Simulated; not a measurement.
# CaCd (Pm-3m): from the cell to its phonons

Aim: the phonons of CaCd (Pm-3m) at a cell relaxed beforehand at this level. After the zone centre comes a 4×4×4 q mesh on a 12×12×12 k mesh.

Main program and level: unnamed code; DFT PBEsol, scalar-relativistic, plane waves, PAW; PAW set soft_1.

### 1. The starting structure

The structure is cubic, space group Pm-3m (No. 221). The conventional cell has a = 3.770 Å, b = 3.770 Å, c = 3.770 Å, α = 90.00°, β = 90.00°, γ = 90.00°. Nearest to Ca lie 8 Cd at 3.26 Å. Nearest to Cd lie 8 Ca at 3.26 Å. Farther neighbours are not listed.

### 2. Modes at Γ

The cell comes from relaxations at this level that are not shown. The zone centre comes first: it holds the modes that light can see, as far as symmetry allows. No field response is asked, since the mesh shows no gap.

Contents of input.yaml:

```yaml
crystal:
  lattice:
    - [3.7695974723, 0.0, 0.0]
    - [0.0, 3.7695974723, 0.0]
    - [0.0, 0.0, 3.7695974723]
  atoms:
    - { symbol: Ca, position: [0.0, 0.0, 0.0] }
    - { symbol: Cd, position: [0.5, 0.5, 0.5] }
kpoints:
  mp_grid: { grid: [12, 12, 12] }
hamiltonian:
  xc: pbesol
  pseudopotentials: { kind: paw, paw: { folder: soft_1 }, xc_functional: pbe }
scf:
  occupations: { method: methfessel_paxton, width: 0.2 }
output:
  eigenvalues: true
phonons:
  method: dfpt
```

On the command line:

```sh
dft run input.yaml --threads 4 --pin off --max-ram 10240MiB --backend cpu --events-out ev --progress --plain --runs-dir out
```

Numbers of over 12 decimals in the logs are rounded to 6 here.

The log of the run:

```text
Engine: dft, aarch64-unknown-linux-gnu
Pseudopotentials: kind: paw
Pseudopotential: Ca, paw, valence charge 10, recommended cutoff 420 eV (normal), soft_1/Ca.paw
Pseudopotential: Cd, paw, valence charge 20, recommended cutoff 420 eV (normal), soft_1/Cd.paw
Functional definition: PBEsol
  exchange = pbesol_x
  correlation = pbesol_c
Crystal: 2 atoms, lattice volume = 53.565 Å³
Basis set: ecut = 420 eV, 1021 PW (Γ), exchange–correlation on 54×54×54 points (8 copies of the dense FFT grid, shifted against one another)
Bands: 19, of which v1, the nominal top of the filled ones, is band 15 counted from 1 (14 counted from 0)
Symmetry: 48 space group operations
k-points: 196 of 1728 (irreducible under 8 space group operations, time reversal used)
Non-local potential: Ca, projectors of the file, l = 0: 3, l = 1: 2, l = 2: 2
Non-local potential: Cd, projectors of the file, l = 0: 3, l = 1: 2, l = 2: 2, l = 3: 1
PAW form: soft (Blöchl's): semilocal exchange-correlation on the pseudo side does not see the compensation charge
PAW frozen core: Ca, regenerated for the run's functional, and the local potential with it (the file was generated under x = pbe(κ = 0.804, μ = 0.219515), c = pbe(β = 0.066725))
PAW frozen core: Cd, regenerated for the run's functional, and the local potential with it (the file was generated under x = pbe(κ = 0.804, μ = 0.219515), c = pbe(β = 0.066725))
PAW one-centre angular grid: Ca, 110 points (default); XC on 64 Gauss nodes
PAW one-centre angular grid: Cd, 590 points (default); XC on 64 Gauss nodes
Initial density: superposition of atomic densities (chi_scale 0.1, normalization cell, long waves kept (reshape's long-wave potential 0.00 eV rms))
Initial wavefunctions: pseudopotential atomic-orbital guess
Functional: x = pbesol(κ = 0.804, μ = 0.123457), c = pbesol(β = 0.046)
SCF iter   1: F=—  HF=-9980.023331 eV  |F-HF|=—  |Δ(HF+E_count)|=         —  Δρ=7.16e-2  dr2=4.51e0  ethr=3.10e-3  ⟨swp⟩=5.7  Hψ=18417  notcnv=0
preconditioner: auto → Kerker (q_TF=auto, 2.477 Å⁻¹)  [metal: Δε(μ)=0.021 eV  Ē_g=6.427 eV  σ=0.200 eV  W_gap=0.09  n_scr=18 (ndim 8)  ℏωp=19.0 eV  f_vac=0.000  D(μ)=1.65/eV (n_scr^D=18)]
SCF iter   2: F=—  HF=-9978.865275 eV  |F-HF|=—  |Δ(HF+E_count)|=    1.16e0  S|Δr|=    0.00e0  Δρ=2.39e-2  dr2=7.02e-1  ethr=3.10e-3  ⟨swp⟩=2.2  Hψ=8893  notcnv=0
SCF iter   3: F=—  HF=-9978.639642 eV  |F-HF|=—  |Δ(HF+E_count)|=   2.26e-1  S|Δr|=    0.00e0  Δρ=1.11e-2  dr2=1.59e-1  ethr=2.34e-3  ⟨swp⟩=2.0  Hψ=5944  notcnv=0  defer=1
SCF iter   4: F=—  HF=-9978.582000 eV  |F-HF|=—  |Δ(HF+E_count)|=   5.76e-2  S|Δr|=    0.00e0  Δρ=3.13e-3  dr2=6.43e-3  ethr=5.28e-4  ⟨swp⟩=2.0  Hψ=5853  notcnv=0  defer=1
SCF iter   5: F=—  HF=-9978.580197 eV  |F-HF|=—  |Δ(HF+E_count)|=   1.80e-3  S|Δr|=    0.00e0  Δρ=7.64e-4  dr2=3.17e-4  ethr=2.14e-5  ⟨swp⟩=1.9  Hψ=6359  notcnv=0  defer=3
SCF iter   6: F=—  HF=-9978.580225 eV  |F-HF|=—  |Δ(HF+E_count)|=   2.75e-5  S|Δr|=    0.00e0  Δρ=2.18e-4  dr2=3.40e-5  ethr=1.06e-6  ⟨swp⟩=2.1  Hψ=6627  notcnv=0  defer=3
SCF iter   7: F=—  HF=-9978.580222 eV  |F-HF|=—  |Δ(HF+E_count)|=   2.89e-6  S|Δr|=    0.00e0  Δρ=3.87e-5  dr2=8.52e-7  ethr=1.13e-7  ⟨swp⟩=2.7  Hψ=5407  notcnv=0  defer=3
SCF iter   8: F=—  HF=-9978.580221 eV  |F-HF|=—  |Δ(HF+E_count)|=   9.52e-7  S|Δr|=    0.00e0  Δρ=6.71e-6  dr2=3.18e-8  ethr=2.84e-9  ⟨swp⟩=2.0  Hψ=4171  notcnv=0  defer=3
SCF iter   9: F=—  HF=-9978.580221 eV  |F-HF|=—  |Δ(HF+E_count)|=   2.76e-9  S|Δr|=    0.00e0  Δρ=7.89e-7  dr2=1.99e-10  ethr=1.06e-10  ⟨swp⟩=2.1  Hψ=5170  notcnv=0  defer=3
SCF iter  10: F=-9978.580221 eV  HF=-9978.580221 eV  |F-HF|=7.28e-12  |Δ(HF+E_count)|=  1.78e-10  S|Δr|=    0.00e0  Δρ=1.27e-7  dr2=5.63e-12  ethr=1.00e-12  ⟨swp⟩=4.2  Hψ=17063  notcnv=0
the search or the solves at the SCF's close seem to have found levels that the self-consistency loop had missed (the run counts 3). By its estimate they hold under 1e-12 electrons; where the run keeps them, the occupations were computed again with them
SCF 1 converged in 10 iterations: F = -9978.580221 eV  dr2 = 5.63e-12
  greatest PAW one-centre occupation: 1.000 electrons in one spin orbital (limit 2), on the Cd atom at site 1 (counted from 0), in its partial waves of l = 0
DFPT response loops at Γ: preconditioner auto → Kerker (q_TF=auto, 2.477 Å⁻¹) (partly filled bands, converged f_vac=0.000); β = 1.00, the filter's whole step (`scf.mixing.beta` (0.50) is not read by the response loops under this deck's `scf.mixing.preconditioner`; to damp them name `kerker` or `kerker_dos`, under which they read `scf.mixing.beta`, and type it under 1.00, their step now; both keys bind the ground state too); Broyden in place of MSR1
SCF converged after 10 iterations
Stability not checked: this state was not tested for a lower state beside it, because cold or Methfessel-Paxton smearing, or corrected tetrahedra, fill the levels in a way that the test cannot read (fill_not_monotonic; see scf.lower_state_search)
Free energy (F): -9978.580221 eV
Harris-Foulkes:  -9978.580221 eV  (|F-HF|=7.28e-12)
Internal energy: -9978.580528 eV  (E = F + TS)
E sigma→0 (E₀):  -9978.580298 eV
Entropy (-TS):   0.000307 eV (0.153 meV/atom)
Fermi energy:    9.737834 eV
--- Per-component energies (eV) ---
  E_band       = -604.688360
  E_kinetic    = 695.007798
  E_local      = -4288.017488  (includes V_loc(G=0)·N_el)
  E_nonlocal   = 211.350473
  E_hartree    = 1878.463048
  E_xc         = -282.636112
  E_vxc        = -354.401524  (∫ρ·V_xc dr)
  E_paw        = -4870.961172  (= ΣΔE_a)
  E_vpaw       = -625.554059  (= ΣTr[D̂ρ^β])
  E_aug_tail   = 0.000310  (compensation charges beyond the density's cutoff)
  E_ewald      = -3322.248139
  E_core_change = 0.460755  (= ΣΔE_core)
  E_smearing   = 0.000307  (= −TS)
  E_closure    = -0.000000  (closes the sum)
  Σ components = -9978.580221   (vs F -9978.580221, Δ=0.00e0)
--- Band table (eV; the first three rows and the last of 196) ---
  k-point 0: bands = [... 11 lower, 1.2941, 1.2941, 3.3525, 11.2649, 11.2649, 14.1307, 14.1307, 14.1307]
  k-point 1: bands = [... 11 lower, 1.2893, 1.2953, 3.4366, 11.1186, 11.2795, 13.5476, 13.5476, 13.8991]
  k-point 2: bands = [... 11 lower, 1.2763, 1.2986, 3.6877, 10.5758, 11.3204, 13.0427, 13.0427, 13.6489]
  k-point 195: bands = [... 11 lower, 1.4748, 1.4748, 9.0981, 9.0981, 9.0981, 9.8246, 14.1264, 14.1264]
--- Phonons (Γ-DFPT): 2 representative perturbations + reference, on 196 of 1728 k-points (Σ response iterations 7) ---
  k mesh reduced under 8 symmetry operations, with k and −k counted as one. Each operation leaves every solved perturbation unchanged. A smaller set is not used because it would not reduce the number of displacements times k-points to solve
  ASR residual: 1.673e-5 → 0.000e0 eV/Å²; symmetrization residual: 7.029e-6 eV/Å²
  ASR residual per site (eV/Å²): 1.67e-5 1.86e-6
  Γ frequencies (cm⁻¹): 0.00 0.00 0.00 149.86 149.86 149.86
  non-analytic LO–TO correction: not included (Born effective charges unavailable; polar crystals: no LO–TO splitting at Γ)
```

It took 12 s on 4 threads of Arm Neoverse V2, shared host; peak memory 0.77 GiB.

Reading the cycles: dr2 is the Hartree energy of the density residual (eV), the measure of convergence; HF is the Harris–Foulkes estimate of the energy, which meets the free energy F at convergence.

Numbers from this step:

- volume per atom: 26.78 Å³
- gap on the k-mesh: 0 eV
- sum-rule residual before enforcement: 1.67e-5 eV/Å²
- point group: m-3m
- highest optical mode at the zone centre (no LO-TO term): 149.9 cm⁻¹
- lowest optical zone-centre mode: 149.9 cm⁻¹

Patterns of degenerate modes are one choice out of their space. The modes at Γ (shares of kinetic energy by element, %):

| mode | frequency (cm⁻¹) | symmetry | Ca % | Cd % |
| --- | --- | --- | --- | --- |
| 1 | 0.0 | acoustic | 26 | 74 |
| 2 | 0.0 | acoustic | 26 | 74 |
| 3 | 0.0 | acoustic | 26 | 74 |
| 4 | 149.9 | T1u | 74 | 26 |
| 5 | 149.9 | T1u | 74 | 26 |
| 6 | 149.9 | T1u | 74 | 26 |

Displacements in mode 5 (149.9 cm⁻¹), the largest set to 1:
```
Ca1  0.00  0.00  1.00
Cd2  0.00  0.00 -0.36
```

Before it was imposed, the acoustic sum rule was missed by 1.7e-5 eV/Å². Small misses are needed for a sound result but don't prove that mesh and cutoff are converged. The lowest optical mode is real, 150 cm⁻¹.

(Part 1 of 2 ends here.)

[Logs are printed without paths, hosts, clocks, repeated set-up lines and the standing remarks that a program may print on its own settings, such as how far it seeks lower states.]

[Hosts, paths, dates, database ids (printed as entryN), source tags and the programs' standing remarks are cut or masked in the printed files.]
